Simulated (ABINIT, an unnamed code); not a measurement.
# Do two plane-wave codes agree on BP (F-43m)?, part 2 of 2

Aim: repeat a many-body step on BP (F-43m) in a second program.

ABINIT 10.8.3 and the unnamed code; PBE and many-body steps on it, plane waves. Known limits of the many-body steps: not at the basis limit.

So far. Step 4 (ABINIT, norm-conserving, Godby-Needs plasmon pole): The gap on the mesh goes from 1.35 eV to 2.08 eV, a correction of +0.73 eV. Step 5 (unnamed code, norm-conserving, Godby-Needs plasmon pole): Against G0W0 in ABINIT (6×6×6 mesh, 177 bands, screening to 283 eV, Godby-Needs plasmon pole), the gap moves by +0.011 eV.

## Step 6: unnamed code, PAW, contour deformation

This step: G0W0 on PBE, plane waves, PAW.

File input.yaml:

```yaml
crystal:
  lattice:
    - [0.0, 2.269, 2.269]
    - [2.269, 0.0, 2.269]
    - [2.269, 2.269, 0.0]
  atoms:
    - { symbol: B, position: [0.0, 0.0, 0.0] }
    - { symbol: P, position: [0.25, 0.25, 0.25] }
kpoints:
  mp_grid: { grid: [6, 6, 6] }
hamiltonian:
  xc: pbe
scf:
  occupations: { method: fixed }
gw:
  n_empty_bands: 173
  ecut_chi: 283.0
  qp_bands: [v2, c2]
  qp_kpoints: [[0.0, 0.0, 0.0], [0.5, 0.5, 0.0]]
  screening: { model: contour_deformation }
```

On the command line:

```
> dft run input.yaml --threads 4 --pin off --max-ram 14745MiB --backend cpu --events-out ev --progress --plain --runs-dir out
```

Numbers of over 12 decimals in the logs are rounded to 6 here.

What it wrote:

```text
[...]
Crystal: 2 atoms, lattice volume = 23.363 Å³
Basis set: ecut = 420 eV, 459 PW (Γ)
Bands: 8, of which v1, the nominal top of the filled ones, is band 4 counted from 1 (3 counted from 0)
Symmetry: 24 space group operations
[...]
k-points: 16 of 216 (time reversal used)
[...]
SCF iter   1: F=—  HF=-912.429238 eV  |F-HF|=—  |Δ(HF+E_count)|=         —  Δρ=1.32e-3  dr2=3.32e-4  ethr=1.77e-3  ⟨swp⟩=5.1  Hψ=935  notcnv=0  defer=28
[...]
SCF iter   7: F=-912.429376 eV  HF=-912.429376 eV  |F-HF|=2.26e-8  |Δ(HF+E_count)|=   9.55e-8  Δρ=1.03e-5  dr2=3.13e-8  ethr=1.25e-9  ⟨swp⟩=6.6  Hψ=629  notcnv=0
SCF 1 converged in 7 iterations: F = -912.429376 eV  dr2 = 3.13e-8
[...]
NSCF: frozen V_eff on 16 k-points
G₀W₀ screening: q 1/16
[... further progress lines ...]
[...]
SCF converged after 7 iterations
Free energy (F): -912.429376 eV
[...]
Internal energy: -912.429376 eV  (E = F + TS)
E sigma→0 (E₀):  -912.429376 eV
Fermi energy:    9.270511 eV
[...]
--- Band table (eV; the first three rows and the last of 16) ---
[...]
--- G₀W₀: contour deformation, 7 samples at zero and on the imaginary axis and 1 off it, 216 q-points, 173 empty bands' worth ---
[...]
0     3      9.2705   -16.4256     0.9686   -14.7993  0.7886     8.6102     8.6128  root
     0     4      9.2705   -16.4256     0.9686   -14.7993  0.7886     8.6102     8.6128  root
     0     5     12.6718    -8.6433    -4.6634   -13.5869  0.7885    12.9527    12.9520  root
     0     6     12.6718    -8.6433    -4.6634   -13.5869  0.7885    12.9527    12.9520  root
    12     3      5.1560   -17.2657     2.5926   -13.8727  0.7590     4.3469     4.3556  root
    12     4      5.1560   -17.2657     2.5926   -13.8727  0.7590     4.3469     4.3556  root
    12     5     10.6035    -7.2853    -4.3132   -11.6556  0.8017    10.6606    10.6606  root
    12     6     10.9292    -7.2002    -4.3530   -11.6433  0.8070    11.0193    11.0193  root
```

Elapsed: 22 s, on 4 threads of Intel Xeon 6975P-C (Granite Rapids), shared host; peak memory 0.47 GiB.

Numbers from this step:

| Item | Value |
| --- | --- |
| G0W0 gap on the points computed | 2.048 eV |
| starting gap on the mesh | 1.333 eV |
| Z at the valence top | 0.7886 |
| Z at the conduction bottom | 0.8017 |
| k of the valence top | 0, 0, 0 |
| k of the conduction bottom | 0, -0.5, -0.5 |
| gap by the linearised equation | 2.050 eV |

Against G0W0 in ABINIT (6×6×6 mesh, 177 bands, screening to 283 eV, Godby-Needs plasmon pole), the gap moves by −0.029 eV.

## Step 7: unnamed code, norm-conserving, contour deformation

This step: G0W0 on PBE, plane waves, norm-conserving pseudopotentials.

Changes to input.yaml since step 6:

```diff
@@ -12,2 +12,3 @@
   xc: pbe
+  pseudopotentials: { kind: nc, accuracy: standard }
 scf:
@@ -20 +21,4 @@
   screening: { model: contour_deformation }
+  pair_densities: pseudo
+basis:
+  ecutwfc: 925.19
```

What it wrote:

```text
[...]
Crystal: 2 atoms, lattice volume = 23.363 Å³
Basis set: ecut = 925.19 eV, 1459 PW (Γ)
Bands: 8, of which v1, the nominal top of the filled ones, is band 4 counted from 1 (3 counted from 0)
Symmetry: 24 space group operations
[...]
k-points: 16 of 216 (time reversal used)
[...]
0     5     12.6511    -7.2381    -4.6767   -12.0252  0.7866    12.7616    12.7614  root
     0     6     12.6511    -7.2381    -4.6767   -12.0252  0.7866    12.7616    12.7614  root
    12     3      5.1316   -16.0255     2.6096   -12.4961  0.7573     4.1999     4.2118  root
    12     4      5.1316   -16.0255     2.6096   -12.4961  0.7573     4.1999     4.2118  root
    12     5     10.5912    -6.5242    -4.3228   -10.8266  0.8002    10.5708    10.5708  root
    12     6     10.9113    -6.2719    -4.3734   -10.6802  0.8057    10.9463    10.9463  root
[key lines of the parts left out:]
SCF converged after 7 iterations
Free energy (F): -269.288102 eV
Fermi energy:    9.246529 eV
```

Wall time 27 s (4 threads); peak memory 0.73 GiB.

This step gave:

- G0W0 gap on the points computed: 2.135 eV
- starting gap on the mesh: 1.345 eV
- k of the valence top: 0, 0, 0
- k of the conduction bottom: 0, -0.5, -0.5
- gap by the linearised equation: 2.139 eV

Against G0W0 in the unnamed code (6×6×6 mesh, 177 bands, screening to 283 eV, contour deformation), the gap moves by +0.088 eV.

## Step 8: Side by side

Times are wall times on the hardware named with each run, good to a factor of about two. A run's time includes the screening step that it read.

| run | mesh | bands | screening cutoff (eV) | DFT gap (eV) | gap on the mesh (eV) | direct (eV) | ε∞ used | time |
| --- | --- | --- | --- | --- | --- | --- | --- | --- |
| ABINIT, norm-conserving, Godby-Needs plasmon pole | 6×6×6 | 177 | 283 | 1.347 | 2.077 | 4.287 | 9.74 | - |
| unnamed code, norm-conserving, Godby-Needs plasmon pole | 6×6×6 | 177 | 283 | 1.345 | 2.088 | - | 9.74 | 17 s |
| unnamed code, PAW, contour deformation | 6×6×6 | 177 | 283 | 1.333 | 2.048 | - | 9.79 | 22 s |
| unnamed code, norm-conserving, contour deformation | 6×6×6 | 177 | 283 | 1.345 | 2.135 | - | 9.74 | 27 s |

## Step 9: Summary of results

- ABINIT, norm-conserving, Godby-Needs plasmon pole: 2.077 eV
- unnamed code, norm-conserving, Godby-Needs plasmon pole: 2.088 eV
- unnamed code, PAW, contour deformation: 2.048 eV
- unnamed code, norm-conserving, contour deformation: 2.135 eV
- known limits: not at the basis limit

In words: unnamed code, norm-conserving, Godby-Needs plasmon pole lies +0.011 eV from ABINIT, norm-conserving, Godby-Needs plasmon pole; the starts differ by −0.003 eV and the shifts by +0.013 eV. The unnamed code, PAW, contour deformation lies −0.029 eV from ABINIT, norm-conserving, Godby-Needs plasmon pole; the starts differ by −0.014 eV and the shifts by −0.015 eV. The unnamed code, norm-conserving, contour deformation lies +0.058 eV from ABINIT, norm-conserving, Godby-Needs plasmon pole; the starts differ by −0.003 eV and the shifts by +0.061 eV. The unnamed code solves the quasiparticle equation for its root while ABINIT linearises it; linearised, the unnamed code gives 2.139 eV, +0.062 eV from ABINIT. Rows with PAW differ in potentials and in the treatment of core-valence exchange; only pairs with norm-conserving files and the same frequency model test the programs themselves. The unnamed code builds its density on the GW mesh itself and its time holds the whole chain; ABINIT read a density from a denser mesh. Bands and cutoff are finite, so the gap is not at the basis limit. The miss can reach some tenths of an eV and take either sign; the mesh is an error of its own. In the G0W0 runs levels were corrected at 2 k points alone, so a gap called «on the mesh» is the least over those, and an edge elsewhere would be missed. A denser mesh or path gives a starting gap of 1.26 eV: the GW mesh misses a band edge, so its gaps are not the fundamental one.

[Paths, hosts, dates, memory and timing lines, banners, echoed tables and standing remarks are left out of the program output.]

[Logs are printed without paths, hosts, clocks, repeated set-up lines and the standing remarks that a program may print on its own settings, such as how far it seeks lower states.]

[Runs of the session that timed out or met a known fault of the program may be left out.]

[Hosts, paths, dates, database ids (printed as entryN), source tags and the programs' standing remarks are cut or masked in the printed files.]

[G0W0 gaps are taken among the corrected bands and points alone; a level outside them can change the order at an edge.]

[Where the unnamed code stands beside ABINIT at settings called matched, ABINIT's density can come from a denser mesh and the files from another edition; pairs whose starting gaps differed by over 0.03 eV were left out, so agreement reads better than it is.]
